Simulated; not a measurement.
# EuAl4Si2Rh: which magnetic order is lowest

Wanted: the moments of EuAl4Si2Rh and the energy of each order that was tried.

Program: an electronic-structure code. Level of theory: LDA with U = 6 eV on Eu f; plane-wave spin-polarised DFT, collinear, default PAW files, self-consistent single point. Results are calculated unless marked as measured.

This is a report of a sequence of runs, with most program output left out.

### 1. The structure

Symmetry: P4/mmm, No. 123, tetragonal system. The conventional cell has a = 4.176 Å, b = 4.176 Å, c = 8.289 Å, α = 90.00°, β = 90.00°, γ = 90.00°. Nearest to Eu lie 8 Si at 3.18 Å and 8 Al at 3.45 Å. Nearest to Al lie 2 Rh at 2.51 Å and 2 Si at 2.61 Å and 5 Al at 2.79 to 2.95 Å and 2 Eu at 3.45 Å. Nearest to Si lie 1 Si at 2.36 Å and 4 Al at 2.61 Å and 4 Eu at 3.18 Å. Nearest to Rh lie 8 Al at 2.51 Å. Farther neighbours are not listed.

### 2. Start 1: ferro +

The first start has every moment pointing the same way.

Input file input.yaml:

```yaml
crystal:
  lattice:
    - [4.176, 0.0, 0.0]
    - [0.0, 4.176, 0.0]
    - [0.0, 0.0, 8.289]
  atoms:
    - { symbol: Eu, position: [0.0, 0.0, 0.5], spin: 7.0 }
    - { symbol: Al, position: [0.0, 0.5, 0.168] }
    - { symbol: Al, position: [0.5, 0.0, 0.168] }
    - { symbol: Al, position: [0.0, 0.5, 0.832] }
    - { symbol: Al, position: [0.5, 0.0, 0.832] }
    - { symbol: Si, position: [0.5, 0.5, 0.3574] }
    - { symbol: Si, position: [0.5, 0.5, 0.6426] }
    - { symbol: Rh, position: [0.0, 0.0, 0.0] }
magnetization:
  spin_polarized: true
kpoints:
  mp_grid: { grid: [8, 8, 4] }
hamiltonian:
  xc: lda
  hubbard:
    sites: [{ species: Eu, l: f, u_eff: 6.0 }]
    projectors: ortho-atomic
scf:
  occupations: { method: fermi_dirac, width: 0.05 }
  lower_state_search: "off"
checkpoint:
  write: ground.run
  compress: false
  write_wavefunctions: false
  write_every: 100000
```

Run with:

```sh
> dft run input.yaml --threads 8 --pin off --max-ram 15360MiB --backend cpu --events-out ev --progress --plain --runs-dir out
```

The job ended after 6.2 s (8 threads of AMD EPYC 7B13 (Zen 3), shared host; peak memory 1 GiB).

Site moment by atom:

```csv
atom,site moment (μB)
Eu1,6.88
Al2,0.00
Al3,0.00
Al4,0.00
Al5,0.00
Si6,-0.01
Si7,-0.01
Rh8,0.00
```

The run ends ferromagnetic, with moments up to 6.88 μB.

### 3. Run 2 (antiferro q=(1/2,1/2,0) +−)

Wavevectors q are in fractions of the reciprocal vectors of the first cell as typed.

Now an order with opposed moments, at the same cutoff and smearing.

The cell is doubled to 16 atoms to hold this order.

input.yaml, the sections that differ from step 2:

```yaml
crystal:
  lattice:
    - [8.352, 0.0, 0.0]
    - [4.176, 4.176, 0.0]
    - [0.0, 0.0, 8.289]
  atoms:
    - { symbol: Eu, position: [0.0, 0.0, 0.5], spin: 7.0 }
    - { symbol: Eu, position: [0.5, 0.0, 0.5], spin: -7.0 }
    - { symbol: Al, position: [0.75, 0.5, 0.168] }
    - { symbol: Al, position: [0.25, 0.5, 0.168] }
    - { symbol: Al, position: [0.25, 0.0, 0.168] }
    - { symbol: Al, position: [0.75, 0.0, 0.168] }
    - { symbol: Al, position: [0.75, 0.5, 0.832] }
    - { symbol: Al, position: [0.25, 0.5, 0.832] }
    - { symbol: Al, position: [0.25, 0.0, 0.832] }
    - { symbol: Al, position: [0.75, 0.0, 0.832] }
    - { symbol: Si, position: [0.0, 0.5, 0.3574] }
    - { symbol: Si, position: [0.5, 0.5, 0.3574] }
    - { symbol: Si, position: [0.0, 0.5, 0.6426] }
    - { symbol: Si, position: [0.5, 0.5, 0.6426] }
    - { symbol: Rh, position: [0.0, 0.0, 0.0] }
    - { symbol: Rh, position: [0.5, 0.0, 0.0] }
kpoints:
  mp_grid: { grid: [4, 8, 4] }
# magnetization, hamiltonian, scf, checkpoint: as in step 2
```

Elapsed: 8.1 s, on 8 threads; peak memory 2.1 GiB; 60 s of CPU time.

Site moment by atom:

```csv
atom,site moment (μB)
Eu1,6.88
Eu2,-6.88
Al3,0.00
Al4,0.00
Al5,0.00
Al6,0.00
Al7,0.00
Al8,0.00
Al9,0.00
Al10,0.00
Si11,0.00
Si12,0.00
Si13,0.00
Si14,0.00
Rh15,-0.01
Rh16,0.01
```

The run ends antiferromagnetic, with moments up to 6.88 μB, 0.146 meV an atom above the first run in free energy.

### 4. Run 3 (antiferro q=(0,1/2,0) +−)

The density is converged from the given moments; the state reached depends on that start.

The cell is doubled to 16 atoms to hold this order.

This run holds the same structure in another cell (a 8.352 → 4.176 Å, b 5.906 → 8.352 Å, γ 45.0 → 90.0°).

input.yaml, the sections that differ from step 3:

```yaml
crystal:
  lattice:
    - [4.176, 0.0, 0.0]
    - [0.0, 8.352, 0.0]
    - [0.0, 0.0, 8.289]
  atoms:
    - { symbol: Eu, position: [0.0, 0.0, 0.5], spin: 7.0 }
    - { symbol: Eu, position: [0.0, 0.5, 0.5], spin: -7.0 }
    - { symbol: Al, position: [0.0, 0.25, 0.168] }
    - { symbol: Al, position: [0.0, 0.75, 0.168] }
    - { symbol: Al, position: [0.5, 0.0, 0.168] }
    - { symbol: Al, position: [0.5, 0.5, 0.168] }
    - { symbol: Al, position: [0.0, 0.25, 0.832] }
    - { symbol: Al, position: [0.0, 0.75, 0.832] }
    - { symbol: Al, position: [0.5, 0.0, 0.832] }
    - { symbol: Al, position: [0.5, 0.5, 0.832] }
    - { symbol: Si, position: [0.5, 0.25, 0.3574] }
    - { symbol: Si, position: [0.5, 0.75, 0.3574] }
    - { symbol: Si, position: [0.5, 0.25, 0.6426] }
    - { symbol: Si, position: [0.5, 0.75, 0.6426] }
    - { symbol: Rh, position: [0.0, 0.0, 0.0] }
    - { symbol: Rh, position: [0.0, 0.5, 0.0] }
kpoints:
  mp_grid: { grid: [8, 4, 4] }
# magnetization, hamiltonian, scf, checkpoint: as in step 3
```

It took 11 s on 8 threads; peak memory 2.6 GiB.

Site moment by atom:

```csv
atom,site moment (μB)
Eu1,6.88
Eu2,-6.88
Al3,0.00
Al4,0.00
Al5,0.00
Al6,0.00
Al7,0.00
Al8,0.00
Al9,0.00
Al10,0.00
Si11,0.00
Si12,0.00
Si13,0.00
Si14,0.00
Rh15,0.01
Rh16,-0.01
```

The run ends antiferromagnetic, with moments up to 6.88 μB, 0.148 meV an atom below the first run in free energy.

### 5. Ranking

Lowest of the starts tried; no proof of the ground state. Ranking, by row:

```csv
typed order,final state,order kept,energy over the lowest (meV an atom),energy (meV a magnetic atom),largest moment (μB),net moment (μB a cell),atoms
"antiferro q=(0,1/2,0) +-",antiferromagnetic,yes,0,0,6.884,0,16
ferro +,ferromagnetic,yes,0.148,1.188,6.881,7.003,8
"antiferro q=(1/2,1/2,0) +-",antiferromagnetic,yes,0.295,2.356,6.882,0,16
```

### 6. Results

| Property | Result |
| --- | --- |
| lowest state found | antiferromagnetic (typed antiferro q=(0,1/2,0) +−) |
| largest site moment in that state | 6.88 μB |
| net moment a cell in that state | 0 μB |
| next state | ferromagnetic, 1.19 meV a magnetic atom higher |

Of the runs that finished, the antiferromagnetic state from the start «antiferro q=(0,1/2,0) +−» lies lowest, with moments up to 6.88 μB, 1.2 meV a magnetic atom below the next, a ferromagnetic state. The two lowest states lie so close that the mesh, the functional or spin–orbit coupling could swap them. The moments on Eu change by no more than 1 % between the orders, so they keep their size.

What this leaves open: Only free energies at a smearing of 0.05 eV are compared; with states at the Fermi level the differences shift at zero width. Only the starts of this study were tried; further patterns, canted and longer-period orders are not in the ranking. The cell is a database entry; whether it is the phase that this substance takes at low temperature was not checked, so the results belong to this structure alone. The program's own search for lower states was off in the run that this rests on. The 4f shell is half filled, so it carries no orbital moment to first order.

[Logs and program files are shortened in this print: banners, set-up blocks, solver, clock and traceback lines can be left out without a mark of their own.]

[Logs are printed without paths, hosts, clocks, repeated set-up lines and the standing remarks that a program may print on its own settings, such as how far it seeks lower states.]

[Hosts, paths, dates, database ids (printed as entryN), source tags and the programs' standing remarks are cut or masked in the printed files.]

[Where a cell is said to come from a database of computed structures, the database is the Materials Project.]
